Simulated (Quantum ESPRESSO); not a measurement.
Entries from a set of simulations; values are calculated unless marked as measured. Some values are withheld and marked by numbers in brackets.

```
! title: Angle-resolved view of monolayer T-ZrS2, strain -1 %
! method: DFT, PBEsol, plane waves, ultrasoft GBRV pseudopotentials, scalar-relativistic
! program: Quantum ESPRESSO 7.5
! settings of one run: cutoff 544.2 eV, 12×12×1 k-mesh, fd occupations, smearing width 0.02 eV, gbrv-pbesol-1.5, 20 bands, spectral half width 0.08 eV, supercell matrix ([1, 0, 0], [0, 1, 0], [0, 0, 1]), weights of the smooth orbitals' plane-wave coefficients, renormalised
! notes: The affinity uses the Kohn–Sham gap, which is too small, so the true affinity is lower and the true ionisation potential usually higher.
! ionisation potential: [1]
! electron affinity (Kohn–Sham): 5.38 eV
CELL_PARAMETERS angstrom
3.59370 0.00000 0.00000
-1.79685 3.11223 0.00000
0.00000 0.00000 17.91564
ATOMIC_POSITIONS crystal
S 0.33333 0.66667 0.58147
Zr 0.00000 0.00000 0.50000
S 0.66667 0.33333 0.41853
```

**Question.** What are the withheld values?

[1] ionisation potential (ZrS2): 6.31 eV. The valence top of monolayer T-ZrS2, strain -1 % lies 6.31 eV below the vacuum and the lowest empty level 5.38 eV.

Wall times in the study that this comes from, which may hold more runs than are used here (ZrS2, 3 atoms, cutoff 544.2 eV), on shared hosts:

| program | run | level | k-mesh | hardware | wall time |
| --- | --- | --- | --- | --- | --- |
| Quantum ESPRESSO's pw.x | relaxation of atoms | PBEsol+D3(BJ) | 6×6×1 | 4 MPI ranks of Arm Neoverse V1 | 30 s |
| Quantum ESPRESSO's pw.x | SCF | PBEsol | 12×12×1 | 4 MPI ranks of Arm Neoverse V1 | 25 s |
| Quantum ESPRESSO's pp.x and average.x | post-processing | PBEsol | 12×12×1 | 1 thread of Arm Neoverse V1 | 1.9 s |
| Quantum ESPRESSO's pw.x | bands at fixed density | PBEsol | – | 4 MPI ranks of Arm Neoverse V1 | 29 s |

Each time is that of one step. Some steps read the files of earlier runs, which need not all be listed here.

[Logs are printed without paths, hosts, clocks, repeated set-up lines and the standing remarks that a program may print on its own settings, such as how far it seeks lower states.]

[Hosts, paths, dates, database ids (printed as entryN), source tags and the programs' standing remarks are cut or masked in the printed files.]

[Maps of the electrostatic potential energy from the unnamed code leave out the sawtooth potential of an applied field or a dipole correction, so their vacuum need not be flat; work functions include it.]
